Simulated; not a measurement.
# V_O-Zn_Al in Al2O3 (R-3c), charge −1, part 2 of 2

One charge state (−1) of a complex in Al2O3 (R-3c), run in a cell of 80 host atoms with 1 site emptied and Zn put on another atom's site.

Plane-wave PAW DFT, PBEsol; relaxation and single points of a defect supercell at fixed charge in a uniform background.

So far: The structure; Relaxation, PBEsol.

## (3) Single point on the relaxed structure

Level of this step: plane-wave PAW DFT, PBEsol; single point of a charged defect supercell on the structure relaxed with PBEsol; PAW set soft_1.

Defect states can disperse in a cell of this size, so the energy is taken again at a 2×2×2 shifted mesh, on the relaxed structure. This run also reports how far each state near the gap is spread.

The sampling is now a 2×2×2 shifted mesh.

File qm1.point/input.yaml:

```yaml
crystal:
  checkpoint: "../qm1.relax.run"
  host: checkpoint
total_charge: -1
basis:
  ecutwfc: 420
  xc_grid: 2
hamiltonian:
  xc: pbesol
  pseudopotentials: { kind: paw, paw: { folder: soft_1 }, xc_functional: pbe }
kpoints:
  mp_grid: { grid: [2, 2, 2], shift: [0.5, 0.5, 0.5] }
scf:
  occupations: { method: fermi_dirac, width: 0.01 }
  max_iter: 60
output:
  forces: true
  eigenvalues: true
  charged_corrections:
    epsilon: [3.29, 3.29, 3.26]
    static_epsilon: [9.66, 9.66, 11.75]
    defect_position: [0.525512, 0.35197, 0.449054]
  eigenstates: { localisation: true }
  populations: true
  band_densities: [{ bands: [v1, v1] }, { bands: [c1, c1] }]
  write_density: true
  write_potential: true
  volumetric_format: npy
checkpoint:
  read: "../qm1.relax.run"
  write: "../qm1.point.run"
  compress: false
  write_wavefunctions: false
  write_every: 100000
```

Launch:

```console
$ dft run input.yaml --threads 4 --pin off --max-ram 7536MiB --backend cpu --events-out ev --progress --plain --runs-dir out
```

Numbers of over 12 decimals in the logs are rounded to 6 here.

The program printed:

```text
[...]
crystal.checkpoint: the structure is that of <dir>, a `relax` run, at its step 10: its result, under pbesol at a charge of -1 e; 79 atoms read, 0 with a starting moment; crystal.structure_sha256 for this input is
[...]
Crystal: 79 atoms, lattice volume = 684.717 Å³
Basis set: ecut = 420 eV, 13355 PW (Γ), exchange–correlation on 144×144×144 points (8 copies of the dense FFT grid, shifted against one another)
Bands: 273, of which v1, the nominal top of the filled ones, is band 194 counted from 1 (193 counted from 0)
Symmetry: 1 space group operations
[...]
k-points: 4 of 8 (time reversal used)
[...]
Stability of the state it starts from, as read at its close in the unpolarized treatment: not read negative (Ritz values of 1 − χ₀K, real part plus size of imaginary part, from 1.1 to 1.6, by its mixing steps under no symmetry)
[...]
iter 1 solved again at ethr=3.43e-7 eV; its pass at ethr=3.10e-3 eV (dr2=1.33e-3 eV) is discarded
[...]
SCF iter   7: F=-46009.543391 eV  HF=-46009.543391 eV  |F-HF|=1.62e-9  |Δ(HF+E_count)|=   2.93e-8  Δρ=1.06e-6  dr2=7.28e-9  ethr=2.58e-11  ⟨swp⟩=8.5  Hψ=5662  notcnv=0
SCF 1 converged in 7 iterations: F = -46009.543391 eV  dr2 = 7.28e-9
[...]
SCF converged after 7 iterations
Free energy (F): -46009.543391 eV
[...]
Internal energy: -46009.543391 eV  (E = F + TS)
E sigma→0 (E₀):  -46009.543391 eV
Fermi energy:    11.691723 eV
[...]
--- Forces (eV/Å), atoms counted from 1 ---
  atom   1  Al     0.00150406    -0.00184429    -0.00161128
  atom   2  Zn     0.04278108    -0.00232535     0.01276118
  [... 13 atoms left out ...]
  atom  16  O     -0.01012195    -0.04323111    -0.00976704
  [... 1 atom left out ...]
  atom  18  O     -0.01146877     0.00591042    -0.00067496
  [... 1 atom left out ...]
  atom  20  O     -0.02310713     0.01531779    -0.00688059
  [... 5 atoms left out ...]
  atom  26  O     -0.03580052     0.00403750    -0.00281509
  [... 14 atoms left out ...]
  atom  41  Al    -0.01748134    -0.03470134    -0.02443560
  [... 5 atoms left out ...]
  atom  47  O     -0.00516438    -0.00937301     0.00023353
  [... 1 atom left out ...]
  atom  49  O      0.00646461     0.02613879     0.00085836
  [... 2 atoms left out ...]
  atom  52  Al    -0.01272015     0.01771545     0.03257848
  atom  53  Al    -0.00932681     0.02585445    -0.03323374
  [... 26 atoms left out ...]
  max |Σ_I F_I| component: 1.21e-5 eV/Å
[...]
F Makov-Payne    = n/a  (the rows are of the electrons' constant alone; dft place-levels tells what screens the charge)
[...]
--- Band table (eV) ---
[...]
[... further k-points left out ...]
--- Löwdin populations: 79 sites ---
  site symbol       q [e]
     0     Al      1.7823
     1     Zn     10.6358
  [... 13 atoms left out ...]
    15      O      6.7807
  [... 1 atom left out ...]
    17      O      6.8375
  [... 1 atom left out ...]
    19      O      6.8670
  [... 5 atoms left out ...]
    25      O      6.8686
  [... 14 atoms left out ...]
    40     Al      2.0846
  [... 5 atoms left out ...]
    46      O      6.8439
  [... 1 atom left out ...]
    48      O      6.7810
  [... 2 atoms left out ...]
    51     Al      1.9306
    52     Al      1.9384
  [... 26 atoms left out ...]
  spilling = 0.008184 (of n_electrons = 388.000000)
--- Band densities, each state counted as filled ---
  window                                       electrons  max residual (eV)  cut levels
  bands: [v1, v1]                               2.000000             1.6e-9           0
  bands: [c1, c1]                               2.000000             3.3e-4           0
```

The job ended after 77 s (4 threads of Arm Neoverse V1, shared host; peak memory 3.6 GiB).

In the SCF lines HF is the Harris–Foulkes energy and dr2 the Hartree energy of the density residual, in eV; the loop may stop once dr2 is under the threshold and the program's other checks hold. Hψ counts applications of the Hamiltonian.

Under PBEsol at a 2×2×2 shifted mesh the largest force component on this structure is 0.04 eV/Å.

From eigenstates.tsv, first k-point; energies on the run's zero. The participation number counts the atoms that a state is spread over, of 79; bands count from 0.

```
spin  band  energy (eV)  occupation  participation  largest share on  share
both   188        7.329        2.00           35.4                O6   0.07
both   189        7.413        2.00           25.6               O47   0.11
both   190        7.442        2.00           18.1               O18   0.16
both   191        7.743        2.00           10.7               O18   0.17
both   192        7.817        2.00            4.7               O25   0.44
both   193        9.396        2.00            8.7               Zn2   0.27
both   194       13.879        0.00           60.2               Zn2   0.05
both   195       14.324        0.00           12.2              Al41   0.18
both   196       14.680        0.00           12.5              Al53   0.19
both   197       14.875        0.00           10.8               Zn2   0.25
both   198       15.563        0.00           71.2               Zn2   0.03
```

Under PBEsol at the first k-point of a 2×2×2 shifted mesh, the highest filled state is spread over 9 of 79 atoms, and the lowest empty one, 4.48 eV above it, is spread over 60 of 79 atoms.

Valence electrons by atom (Löwdin), nearest atoms first, with the excess over far atoms of the same element, which can also hold differences between inequivalent host sites (the log counts sites from 0):

```
atom  distance from the centre (Å)  electrons  excess
 Zn2                          0.37     10.636       -
 O18                          2.22      6.838   0.059
Al52                          2.26      1.931   0.175
 O47                          2.27      6.844   0.066
 O20                          2.29      6.867   0.089
 O26                          2.31      6.869   0.090
Al41                          2.46      2.085   0.329
Al53                          2.69      1.938   0.183
```

Smooth density of the highest filled band in the bc plane at fractional x = 0.526, through the centre, with atoms of Zn and O and Al within 0.45 Å of it.

Values in Å⁻³, 13 rows by 16 columns, each cell a mean:
```
0.00 0.00 0.00 0.00 0.00 0.00 0.00 0.00 0.00 0.00 0.00 0.00 0.00 0.00 0.00 0.00
0.00 0.00 0.00 0.00 0.00 0.00 0.00 0.00 0.00 0.00 0.00 0.00 0.00 0.00 0.00 0.00
0.00 0.00 0.00 0.00 0.00 0.01 0.02 0.00 0.00 0.00 0.00 0.00 0.00 0.00 0.00 0.00
0.00 0.02 0.04 0.00 0.00 0.04 0.06 0.00 0.00 0.00 0.00 0.00 0.00 0.00 0.00 0.00
0.00 0.00 0.00 0.01 0.02 0.01 0.02 0.00 0.00 0.00 0.00 0.00 0.00 0.00 0.00 0.00
0.00 0.00 0.01 0.06 0.09 0.07 0.03 0.00 0.00 0.00 0.00 0.00 0.00 0.00 0.00 0.00
0.00 0.00 0.00 0.03 0.09 0.08 0.08 0.03 0.00 0.00 0.00 0.00 0.00 0.00 0.00 0.00
0.00 0.00 0.00 0.00 0.02 0.06 0.12 0.03 0.01 0.00 0.00 0.00 0.00 0.00 0.00 0.00
0.00 0.00 0.00 0.00 0.00 0.01 0.02 0.01 0.00 0.01 0.00 0.00 0.00 0.00 0.00 0.00
0.00 0.00 0.00 0.00 0.00 0.06 0.07 0.00 0.00 0.02 0.01 0.00 0.00 0.00 0.00 0.00
0.00 0.00 0.00 0.00 0.00 0.03 0.08 0.01 0.00 0.00 0.00 0.00 0.00 0.00 0.00 0.00
0.00 0.00 0.00 0.00 0.00 0.00 0.01 0.01 0.00 0.00 0.00 0.00 0.00 0.00 0.00 0.00
0.00 0.00 0.00 0.00 0.00 0.00 0.00 0.00 0.00 0.00 0.00 0.00 0.00 0.00 0.00 0.00
```
Columns run along b (10.3 Å), rows up along c (10.3 Å). Atoms in or near the plane, at fractional coordinates: Zn at (0.40, 0.45), O at (0.13, 0.28), O at (0.13, 0.78), O at (0.63, 0.27), O at (0.62, 0.78), Al at (0.08, 0.07), O at (0.37, 0.21), Al at (0.07, 0.58), O at (0.38, 0.72), Al at (0.57, 0.08), O at (0.88, 0.22), Al at (0.58, 0.57), O at (0.87, 0.72).

Smooth density of the lowest empty band in the bc plane at fractional x = 0.526, through the centre, with atoms of Zn and O and Al within 0.45 Å of it.

Ten steps, logarithmic in the rise over the least value, from '_' (0.00 Å⁻³) to '@' (0.12 Å⁻³), each cell a mean:
```
--::::......____________..................________..::----
----::....______________................__....____..::--==
----::......______............________......__......::--==
::::........________........__________......______....::--
__..----..__..____..........____....____....__________....
__--**##**......__====--......__..::::____..____--==::__..
....==####--..::..::++++==......____....________--++++::__
::::::------======..::====::......__________..____--==--..
::--==**######****==..________........________..________..
::----++%%@@@@%%##++--............__......______________..
::----==##@@@@@@%%**==--::::::::::..__....________........
::::::--**%%@@@@%%**==::------::::::......__________......
....::::==**%%%%%%**####======--::::........________......
........::==++**##**##@@%%++++==::............______......
..______..::--==++++==++**++++==::........................
__________......::----::--====::..______..________........
____....______________..::----..--++--________________....
____::::..________--==--__....__--****--______..----::____
______....________::++++--________--==::________--++==::__
__..________________::==--..______________....__..--==::__
__........____________......__________..........__________
......__....______________......____........__......____..
::::....__..____________............__....________......::
::::::......____________..................________..::::::
```
Columns run along b (10.3 Å), rows up along c (10.3 Å). Atoms in or near the plane, at fractional coordinates: Zn at (0.40, 0.45), O at (0.13, 0.28), O at (0.13, 0.78), O at (0.63, 0.27), O at (0.62, 0.78), Al at (0.08, 0.07), O at (0.37, 0.21), Al at (0.07, 0.58), O at (0.38, 0.72), Al at (0.57, 0.08), O at (0.88, 0.22), Al at (0.58, 0.57), O at (0.87, 0.72).

Valence density in the bc plane at fractional x = 0.526, through the centre, with atoms of Zn and O and Al within 0.45 Å of it. It is the smooth field of the valence electrons, not physical close to the nuclei.

Values in e/Å³, 13 rows by 16 columns, each cell a mean:
```
 0  0  0  0  0  1  0  0  0  0  0  0  0  1  0  0
 0  0  0  0  0  0  0  0  0  0  0  0  0  0  0  0
 1  2  1  0  1  2  1  0  1  2  1  0  1  2  1  0
 0  2  2  0  0  4  5  1  0  2  2  0  0  4  5  1
 0  0  0  0  0  0  2  1  0  0  0  0  0  0  1  1
 0  0  0  0  0  0  0  0  0  0  0  0  0  0  0  0
 0  0  0  0  0  3  3  0  0  0  0  0  1  1  0  0
 0  0  0  0  0  2 11  2  0  0  0  0  0  0  0  0
 1  1  0  0  0  0  1  1  1  1  0  0  0  0  0  0
 1  3  2  0  1  3  3  0  0  3  3  0  1  3  3  0
 0  1  1  0  0  2  5  1  0  1  1  1  0  2  4  2
 0  0  0  0  0  0  0  0  0  0  0  0  0  0  0  0
 0  0  0  0  1  1  0  0  0  0  0  0  1  1  0  0
```
Columns run along b (10.3 Å), rows up along c (10.3 Å). Atoms in or near the plane, at fractional coordinates: Zn at (0.40, 0.45), O at (0.13, 0.28), O at (0.13, 0.78), O at (0.63, 0.27), O at (0.62, 0.78), Al at (0.08, 0.07), O at (0.37, 0.21), Al at (0.07, 0.58), O at (0.38, 0.72), Al at (0.57, 0.08), O at (0.88, 0.22), Al at (0.58, 0.57), O at (0.87, 0.72).

From the caveats of place-levels on the PBEsol run of this state at a 2×2×2 shifted mesh, each cut to its opening words:

- charge −1: its displacements don't fall off away from the defect: farther atoms stand 0.013 Å off the host's places

## (4) Outcome

- charge: −1
- total moment: none, the run has no spin polarisation
- energy gained in the first finished relaxation of this state as set up: 4.32 eV, from the randomly displaced start
- largest displacement from the ideal sites: 0.71 Å
- atoms nearest to the centre: Zn 0.37, O 2.22, Al 2.26, O 2.27, O 2.29, O 2.31 Å
- correction by place-levels, image charge and alignment (PBEsol): 0.29 eV
- highest filled state at the first k-point: spread over 9 of 79 atoms
- lowest empty state at the first k-point: 4.48 eV above it, spread over 60 of 79 atoms

**Reading.** At charge −1 the cell relaxes by 4.32 eV from its start (a figure that depends in part on that start) in its first finished relaxation; after the last one (PBEsol) atoms stand up to 0.71 Å from the ideal sites; at the first k-point the highest filled state is spread over 9 of 79 atoms and the lowest empty one lies 4.48 eV above it. place-levels (PBEsol) holds charge −1 at 0 μB (lowest) and 2 μB (3.83 eV over the lowest), and puts (0/−1) at 2.75 eV above the valence top, with a gap of 6.04 eV. The energy fell by 4.319 eV from the randomly displaced start; against the sites as typed, Zn2 ends farthest off, by 0.71 Å, once the mean shift is taken out. Against a neutral run at the same places, place-levels reads the difference in charge as narrow (1.14 Å where it is widest against the cell, wide from 1.36 Å); the carrier so read can be that of either run. Keep in mind: PBEsol makes the gap too small and tends to spread out bound carriers.

[Logs are printed without paths, hosts, clocks, repeated set-up lines and the standing remarks that a program may print on its own settings, such as how far it seeks lower states.]

[Hosts, paths, dates, database ids (printed as entryN), source tags and the programs' standing remarks are cut or masked in the printed files.]

[A defect's name tells the site on which it was built; relaxed atoms can leave that site.]

[For some hosts the program warned that the k-mesh of the response run may be too coarse for force constants and the static dielectric constant; such warnings are not shown here.]
